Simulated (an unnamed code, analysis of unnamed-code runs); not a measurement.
# Does V_As go to the (001) surface of Li3As?, part 3 of 3

Question: does neutral V_As prefer the (001) surface of Li3As or the inside, and by how much? The same defect is put at one site in each of several layers from the top towards the middle of one slab. Model: a cell of 64 host atoms with 1 As taken out.

unnamed code; plane-wave PAW DFT, PBE and LDA; a slab with vacuum, neutral defects.

So far. Step 2 (The clean slab): On a dense mesh the slab's energy differs by 5 meV an atom, so the sampling is kept; the layers are compared at one sampling, where most of this error should cancel, which was not tested. Step 3 (Does the supercell reconstruct?): Atoms end at most 0.02 Å from the small cell's positions, so the small cell's structure is at least a local minimum.

## (5) Energies and states

Level of this step: plane-wave PAW DFT, PBE, periodic cell with vacuum; single point of a neutral defect in a slab on the structure relaxed with PBE (unnamed code).

Single points on the relaxed structures give the energies, all at one sampling, and show where the defect's states lie.

The input, layer1_M1.point.pbe/input.yaml:

```yaml
crystal:
  lattice:
    - [8.682942, 0.0, 0.0]
    - [-4.341472, 7.51965, 0.0]
    - [0.0, 0.0, 27.0]
  atoms:
    - { symbol: Li, position: [-0.00054334, 0.00061622, 0.28556705] }
    - { symbol: Li, position: [-0.00053319, 0.00062916, 0.42702366] }
[... 5 atom lines left out ...]
    - { symbol: Li, position: [0.01040285, 0.02250544, 0.7179555] }
    - { symbol: Li, position: [0.33867621, 0.16137602, 0.66533895] }
[... 1 atom line left out ...]
    - { symbol: Li, position: [0.16611313, 0.33391324, 0.61857629] }
[... 11 atom lines left out ...]
    - { symbol: Li, position: [0.01043529, 0.489639, 0.71797557] }
[... 16 atom lines left out ...]
    - { symbol: Li, position: [0.82100316, 0.1613805, 0.66534028] }
[... 14 atom lines left out ...]
    - { symbol: Li, position: [0.47754042, 0.48963217, 0.71797391] }
[... 7 atom lines left out ...]
    - { symbol: As, position: [0.66580827, 0.83422166, 0.71883299] }
basis:
  ecutwfc: 420
  xc_grid: 2
hamiltonian:
  xc: pbe
kpoints:
  mp_grid: { grid: [2, 2, 1] }
magnetization:
  spin_polarized: true
  initial_magnetization: 1
  spin_locking: { lock_magnetization: hard }
scf:
  occupations: { method: fermi_dirac, width: 0.01 }
  max_iter: 80
output:
  forces: true
  eigenvalues: true
  eigenstates: { localisation: true }
  populations: true
  write_density: true
  write_potential: true
  volumetric_format: npy
checkpoint:
  write: "../layer1_M1.point.pbe.run"
  compress: false
  write_wavefunctions: false
  write_every: 100000
```

On the command line:

```bash
$ dft run input.yaml --threads 4 --pin off --max-ram 18841MiB --backend cpu --events-out ev --progress --plain --runs-dir out
```

Numbers of over 12 decimals in the logs are rounded to 6 here.

Log:

```text
[...]
Crystal: 63 atoms, lattice volume = 1762.902 Å³
Basis set: ecut = 420 eV, 34501 PW (Γ), exchange–correlation on 120×120×384 points (8 copies of the dense FFT grid, shifted against one another)
Bands: 248, of which v1, the nominal top of the filled ones, is band 185 counted from 1 (184 counted from 0)
Symmetry: 1 space group operations
[...]
k-points: 4
[...]
Starting moments: Σ|m| = 1 μB on 63 of 63 sites
[...]
SCF iter   1: F=—  HF=-82718.531397 eV  |F-HF|=—  |Δ(HF+E_count)|=         —  Δρ=1.05e-2 (↑1.05e-2 ↓1.03e-2)  dr2=4.65e1  dr2_m=2.81e-2  M=1.000 μB ∫|m|=1.001 μB  β_m=0.30  ethr=3.10e-3  ⟨swp⟩=9.2  Hψ=9796  notcnv=0  defer=282
[...]
SCF iter  16: F=-82705.653525 eV  HF=-82705.653525 eV  |F-HF|=8.73e-10  |Δ(HF+E_count)|=   6.24e-9  Δρ=1.28e-7 (↑8.63e-8 ↓1.28e-7)  dr2=9.61e-10  dr2_m=1.63e-10  M=1.000 μB ∫|m|=1.143 μB  ethr=2.55e-12  ⟨swp⟩=8.4  Hψ=8798  notcnv=0
SCF 1 converged in 16 iterations: F = -82705.653525 eV  dr2 = 9.61e-10
[...]
WARN: The output density's exchange-correlation potential varies sharply where the density is thin. Do not read a vacuum level from v_tot or v_xc, or from such a field of the output density. [...]
SCF converged after 16 iterations
Stability checked in part: among states of this total moment the steps that led to this state did not find it unstable. No probe was made; neither looks for a lower state of another moment (fixed_total_moment; see scf.lower_state_search)
Magnetization: 1.0000 μB (185.0000 up, 184.0000 down)
Absolute magnetization: 1.1431 μB (∫|ρ↑−ρ↓|, with the PAW one-centre terms)
[...]
Per-site moments (μB) at R_I (Å): [(0.000103771, 1.035214), (0.00040886, 1.033629), (0.00050824, 1.064813), [... 60 left out ...]
Free energy (F): -82705.653525 eV
[...]
Internal energy: -82705.653525 eV  (E = F + TS)
E sigma→0 (E₀):  -82705.653525 eV
Entropy (-TS):   -0.000000 eV (-0.000 meV/atom)
Fermi energy:    2.073136 (↑ 2.139492, ↓ 1.759526) eV
[...]
--- Forces (eV/Å), atoms counted from 1 ---
  atom   1  Li     0.00000727     0.00013423     0.00135367
  atom   2  Li     0.00001996    -0.00039683    -0.00023905
  [... 5 atoms left out ...]
  atom   8  Li     0.00005784     0.00368716     0.00370023
  atom   9  Li     0.00169664    -0.00100131    -0.00287770
  [... 1 atom left out ...]
  atom  11  Li    -0.00004846     0.00014456     0.00393751
  atom  12  Li    -0.00420059     0.00216210    -0.00193597
  [... 10 atoms left out ...]
  atom  23  Li     0.00291028    -0.00190457     0.00331853
  atom  24  Li    -0.00020538     0.00203392    -0.00287067
  [... 2 atoms left out ...]
  atom  27  Li     0.00002945    -0.00468443    -0.00192276
  [... 12 atoms left out ...]
  atom  40  Li    -0.00160225    -0.00098442    -0.00284111
  [... 2 atoms left out ...]
  atom  43  Li     0.00412509     0.00226515    -0.00200080
  [... 11 atoms left out ...]
  atom  55  Li    -0.00315325    -0.00173825     0.00337825
  [... 8 atoms left out ...]
  max |Σ_I F_I| component: 1.65e-5 eV/Å
--- Band table (eV; the first three rows and the last of 8) ---
[...]
[... further k-points left out ...]
--- Löwdin populations: 63 sites ---
  site symbol       q [e]    m [muB]
     0     Li      2.4003     0.0002
     1     Li      2.3989     0.0007
  [... 5 atoms left out ...]
     7     Li      2.5516     0.0174
     8     Li      2.4785     0.0198
  [... 1 atom left out ...]
    10     Li      2.5650     0.0677
    11     Li      2.4174     0.0878
  [... 10 atoms left out ...]
    22     Li      2.5517     0.0174
    23     Li      2.4785     0.0198
  [... 2 atoms left out ...]
    26     Li      2.4174     0.0879
  [... 12 atoms left out ...]
    39     Li      2.4785     0.0198
  [... 2 atoms left out ...]
    42     Li      2.4174     0.0878
  [... 11 atoms left out ...]
    54     Li      2.5516     0.0174
  [... 8 atoms left out ...]
  spilling = 0.011799 (of n_electrons = 369.000000)
```

Elapsed: 3.9 min, on 4 threads of Arm Neoverse V1, shared host; peak memory 8.9 GiB.

In the SCF lines HF is the Harris–Foulkes energy and dr2 the Hartree energy of the density residual, in eV; the loop may stop once dr2 is under the threshold and the program's other checks hold. Hψ counts applications of the Hamiltonian.

States next to the filling edge at the first k-point, on the run's own zero (eigenstates.tsv). The participation number counts the atoms that a state is spread over, of 63; bands count from 0.

| spin | band | energy (eV) | occupation | participation | largest share on | share |
| --- | --- | --- | --- | --- | --- | --- |
| down | 178 | 0.813 | 1.00 | 19.8 | As62 | 0.09 |
| down | 179 | 0.813 | 1.00 | 19.8 | As62 | 0.09 |
| down | 180 | 0.996 | 1.00 | 24.3 | As62 | 0.07 |
| down | 181 | 0.996 | 1.00 | 24.3 | As62 | 0.07 |
| down | 182 | 1.172 | 1.00 | 15.0 | As13 | 0.11 |
| down | 183 | 1.172 | 1.00 | 15.0 | As13 | 0.11 |
| down | 184 | 2.162 | 0.00 | 18.7 | Li59 | 0.10 |
| down | 185 | 2.541 | 0.00 | 14.7 | Li12 | 0.14 |
| down | 186 | 2.805 | 0.00 | 17.9 | Li19 | 0.12 |
| down | 187 | 2.881 | 0.00 | 37.8 | Li54 | 0.07 |
| down | 188 | 2.881 | 0.00 | 37.6 | Li7 | 0.06 |
| up | 179 | 0.809 | 1.00 | 19.6 | As62 | 0.09 |
| up | 180 | 0.993 | 1.00 | 24.5 | As62 | 0.07 |
| up | 181 | 0.993 | 1.00 | 24.5 | As62 | 0.07 |
| up | 182 | 1.172 | 1.00 | 14.9 | As13 | 0.12 |
| up | 183 | 1.172 | 1.00 | 14.9 | As13 | 0.12 |
| up | 184 | 1.804 | 1.00 | 18.9 | Li39 | 0.09 |
| up | 185 | 2.486 | 0.00 | 12.8 | Li12 | 0.15 |
| up | 186 | 2.740 | 0.00 | 27.0 | Li8 | 0.07 |
| up | 187 | 2.740 | 0.00 | 27.0 | Li23 | 0.09 |
| up | 188 | 2.761 | 0.00 | 21.9 | Li19 | 0.10 |
| up | 189 | 2.901 | 0.00 | 32.9 | Li49 | 0.08 |

Under PBE, periodic cell with vacuum at the first k-point of a 2×2×1 Γ-centred mesh, the highest filled state is spin up, spread over 19 of 63 atoms, and the lowest empty one, 0.36 eV above it, is spin down, spread over 19 of 63 atoms.

Valence electrons by atom (Löwdin), nearest atoms first, with the excess over far atoms of the same element, which can also hold differences between inequivalent host sites (the log counts sites from 0):

| atom | distance from the centre (Å) | electrons | excess |
| --- | --- | --- | --- |
| Li8 | 2.34 | 2.552 | 0.157 |
| Li55 | 2.34 | 2.552 | 0.157 |
| Li23 | 2.35 | 2.552 | 0.157 |
| Li11 | 2.69 | 2.565 | 0.170 |
| Li9 | 2.96 | 2.479 | 0.084 |
| Li40 | 2.97 | 2.479 | 0.084 |
| Li24 | 2.97 | 2.479 | 0.084 |
| Li12 | 3.19 | 2.417 | 0.023 |

The atoms' spheres hold 0.19 of the 1 μB, none over 0.03 μB.

Spin density in the ca plane at fractional y = 0.333, through the centre, with atoms of Li and As within 0.45 Å of it.

Ten even steps from '0' (-3.43 × 1e-3 e/Å³) to '9' (7.64 × 1e-3 e/Å³), each cell a mean:
```
33333333444322345788742246899876543333333333
33333333333322345677653345788765443333333333
33333333333322334566543335677655433333333333
33333333333322333455543223555554433333333333
33333333333322233444332222344443333333333333
23333333333332233333211111233333333333333333
33333333333333333332102321123333333333333333
33333333333333333332003321122333333333333333
33333333333333333332102221123333333333333333
23333333333332233333221112233333333333333333
33333333333322233444432223344444333333333333
33333333333322334455543234566554433333333333
33333333333322334566653335677665433333333333
33333333343322345677653246898865443333333333
33333333444322346788642236899876543333333333
33333333444332346888631136899976543333333333
33333333444432345787531125899976544333333333
33333333334433334787420025799976544333333333
33333333433443465676410024789876544333333333
33333333433443454676410024789876544333333333
33333333334433335787420025799976544333333333
33333333444432346887531135899976544333333333
33333333444332346888642136899976543333333333
```
Columns run along c (16.0 Å, from fractional 0.41 to 1.00 of the cell), rows up along a (8.7 Å). Atoms in or near the plane, at fractional coordinates: Li at (0.52, 0.17), Li at (0.62, 0.17), As at (0.43, 0.17), Li at (0.52, 0.66), Li at (0.62, 0.67), As at (0.43, 0.67), As at (0.72, 0.67).

Valence density in the ca plane at fractional y = 0.333, through the centre, with atoms of Li and As within 0.45 Å of it. It is the smooth field of the valence electrons, not physical close to the nuclei.

Ten steps, logarithmic in the rise over the least value, from '0' (0 e/Å³) to '9' (25 e/Å³), each cell a mean:
```
00000000001111100000000000000000000000000000
00000000001111100000000000000000000000000000
00000000001111100000000000000000000000000000
11100000000111000000001110000000000000000000
12111000000000000000111211000000000000000000
34421000110000011000123432100000000000000000
68742102551000255101137863100000000000000000
79952103662000366301248984100000000000000000
58742101441000144101136863100000000000000000
23321000000000000000123332100000000000000000
11111000000000000000011111000000000000000000
01100000000111000000000100000000000000000000
00000000001111100000000000000000000000000000
00000000001111100000000000000000000000000000
00000000001111100000000000000000000000000000
11110000000110000000000000000000000000000000
22221000000000000000000000000000000000000000
46631101330000133000000000000000000000000000
79852103662000366200000000000000000000000000
79852103652000266200000000000000000000000000
46531100220000022000000000000000000000000000
22211000000000000000000000000000000000000000
11110000000111000000000000000000000000000000
```
Columns run along c (16.0 Å, from fractional 0.41 to 1.00 of the cell), rows up along a (8.7 Å). Atoms in or near the plane, at fractional coordinates: Li at (0.52, 0.17), Li at (0.62, 0.17), As at (0.43, 0.17), Li at (0.52, 0.66), Li at (0.62, 0.67), As at (0.43, 0.67), As at (0.72, 0.67).

Electrostatic potential energy in the ca plane at fractional y = 0.333, through the centre, with atoms of Li and As within 0.45 Å of it. With pseudopotentials it is smooth inside the atoms' cores, unlike the true potential.

Values in eV, 12 rows by 16 columns, each cell a mean:
```
  3   3   3   4   1   4   4   3   2   3   4   4   4   4   4   4
  3   3   3   4   2   4   3   3   3   3   4   4   4   4   4   4
 -6   0   2   1   3   1   2   2  -7   2   4   4   4   4   4   4
  0  -6  -5 -14   1 -13  -6  -6   1  -5   5   4   4   4   4   4
 -5  -6  -3 -10   1 -10  -4  -4  -4  -4   5   4   4   4   4   4
 -2   2   3   2   3   2   3   3  -2   3   4   4   4   4   4   4
  3   3   3   4   1   4   3   3   2   3   3   4   4   4   4   4
  3   3   3   4   2   4   4   3   2   3   4   4   4   4   4   4
 -6   1   2   1   3   1   2   4   5   5   5   5   5   4   4   4
  0  -6  -5 -13   1 -13  -6   5   6   6   5   5   5   4   4   4
 -5  -6  -3 -10   1 -10  -4   5   6   6   5   5   5   4   4   4
 -2   2   3   2   3   2   3   4   4   4   5   5   5   4   4   4
```
Columns run along c (16.0 Å, from fractional 0.41 to 1.00 of the cell; values clipped at the 3rd and 97th percentile), rows up along a (8.7 Å). Atoms in or near the plane, at fractional coordinates: Li at (0.52, 0.17), Li at (0.62, 0.17), As at (0.43, 0.17), Li at (0.52, 0.66), Li at (0.62, 0.67), As at (0.43, 0.67), As at (0.72, 0.67).

Against the clean slab and As (grey arsenic (A7)):

| layer | depth (Å) | total moment (μB) | formation energy (eV) | against the deepest layer (eV) |
| --- | --- | --- | --- | --- |
| 1 | 1.11 | 1 | 3.66 | -0.07 |
| 2 | 5.07 | 1 | 3.73 | 0.00 |

## (6) The same structures under LDA

LDA on the same structures tests whether the order of the layers belongs to the functional.

layer1_M1.point.lda/input.yaml, as its differences from layer1_M1.point.pbe/input.yaml of step 5:

```diff
@@ -25,3 +25,3 @@
 hamiltonian:
-  xc: pbe
+  xc: lda
 kpoints:
@@ -34,3 +34,3 @@
   occupations: { method: fermi_dirac, width: 0.01 }
-  max_iter: 80
+  max_iter: 100
 output:
@@ -40,7 +40,4 @@
   populations: true
-  write_density: true
-  write_potential: true
-  volumetric_format: npy
 checkpoint:
-  write: "../layer1_M1.point.pbe.run"
+  write: "../layer1_M1.point.lda.run"
   compress: false
```

Log:

```text
[...]
Crystal: 63 atoms, lattice volume = 1762.902 Å³
Basis set: ecut = 420 eV, 34501 PW (Γ), exchange–correlation on 120×120×384 points (8 copies of the dense FFT grid, shifted against one another)
Bands: 248, of which v1, the nominal top of the filled ones, is band 185 counted from 1 (184 counted from 0)
Symmetry: 1 space group operations
[...]
k-points: 4
[...]
Starting moments: Σ|m| = 1 μB on 63 of 63 sites
[...]
SCF iter   1: F=—  HF=-81338.729084 eV  |F-HF|=—  |Δ(HF+E_count)|=         —  Δρ=1.16e-2 (↑1.16e-2 ↓1.11e-2)  dr2=5.02e1  dr2_m=2.80e-2  M=1.000 μB ∫|m|=1.001 μB  β_m=0.30  ethr=3.10e-3  ⟨swp⟩=9.2  Hψ=9474  notcnv=0  defer=292
[...]
atom  43  Li    -0.05608133    -0.03249535    -0.11510686
  [... 11 atoms left out ...]
  atom  55  Li     0.09292508     0.05373968    -0.02218540
  [... 8 atoms left out ...]
  max |Σ_I F_I| component: 1.34e-4 eV/Å
--- Band table (eV; the first three rows and the last of 8) ---
[...]
[... further k-points left out ...]
--- Löwdin populations: 63 sites ---
  site symbol       q [e]    m [muB]
     0     Li      2.3979     0.0002
     1     Li      2.3966     0.0005
  [... 5 atoms left out ...]
     7     Li      2.5526     0.0185
     8     Li      2.4740     0.0182
  [... 1 atom left out ...]
    10     Li      2.5544     0.0598
    11     Li      2.4130     0.0780
  [... 10 atoms left out ...]
    22     Li      2.5526     0.0185
    23     Li      2.4739     0.0182
  [... 2 atoms left out ...]
    26     Li      2.4130     0.0781
  [... 12 atoms left out ...]
    39     Li      2.4739     0.0182
  [... 2 atoms left out ...]
    42     Li      2.4130     0.0780
  [... 11 atoms left out ...]
    54     Li      2.5526     0.0185
  [... 8 atoms left out ...]
  spilling = 0.012079 (of n_electrons = 369.000000)
[key lines of the parts left out:]
SCF converged after 13 iterations
Magnetization: 1.0000 μB (185.0000 up, 184.0000 down)
Free energy (F): -81323.996959 eV
Fermi energy:    1.857755 (↑ 1.985311, ↓ 1.514517) eV
```

It took 2.8 min on 4 threads; peak memory 8.7 GiB; 11 min of CPU time.

Against the clean slab and As (grey arsenic (A7)):

| layer | depth (Å) | total moment (μB) | formation energy (eV) | against the deepest layer (eV) |
| --- | --- | --- | --- | --- |
| 1 | 1.11 | 1 | 3.78 | -0.11 |
| 2 | 5.07 | 1 | 3.89 | 0.00 |

The highest layer obtained now stands −0.11 eV from the deepest, against −0.07 eV before.

## (7) Results

```yaml
highest_less_deepest_of_the_layers_obtained_pbe: -0.07 eV
layer_of_the_lowest_energy_pbe: 1
highest_less_deepest_of_the_layers_obtained_lda: -0.11 eV
layer_of_the_lowest_energy_lda: 1
```

**Reading.** Under PBE V_As is 0.07 eV lower in layer 1 than in layer 2, 5.1 Å down, so it segregates to the surface. The functionals give the same layer as lowest. The clean slab's gap at this sampling is 1.41 eV. Limits: neutral states alone; one site a layer, which need not be the same crystallographic site in every layer, at most four layers; one defect on one side of the slab, 8.7 Å from its images and with no dipole correction; the deepest layer of so thin a slab is not yet bulk, and the thickness was not varied; the in-plane lattice is the database's, not relaxed here; no adsorbates, no temperature.

[Logs are printed without paths, hosts, clocks, repeated set-up lines and the standing remarks that a program may print on its own settings, such as how far it seeks lower states.]

[Hosts, paths, dates, database ids (printed as entryN), source tags and the programs' standing remarks are cut or masked in the printed files.]

[Maps of the electrostatic potential energy from the unnamed code leave out the sawtooth potential of an applied field or a dipole correction, so their vacuum need not be flat.]
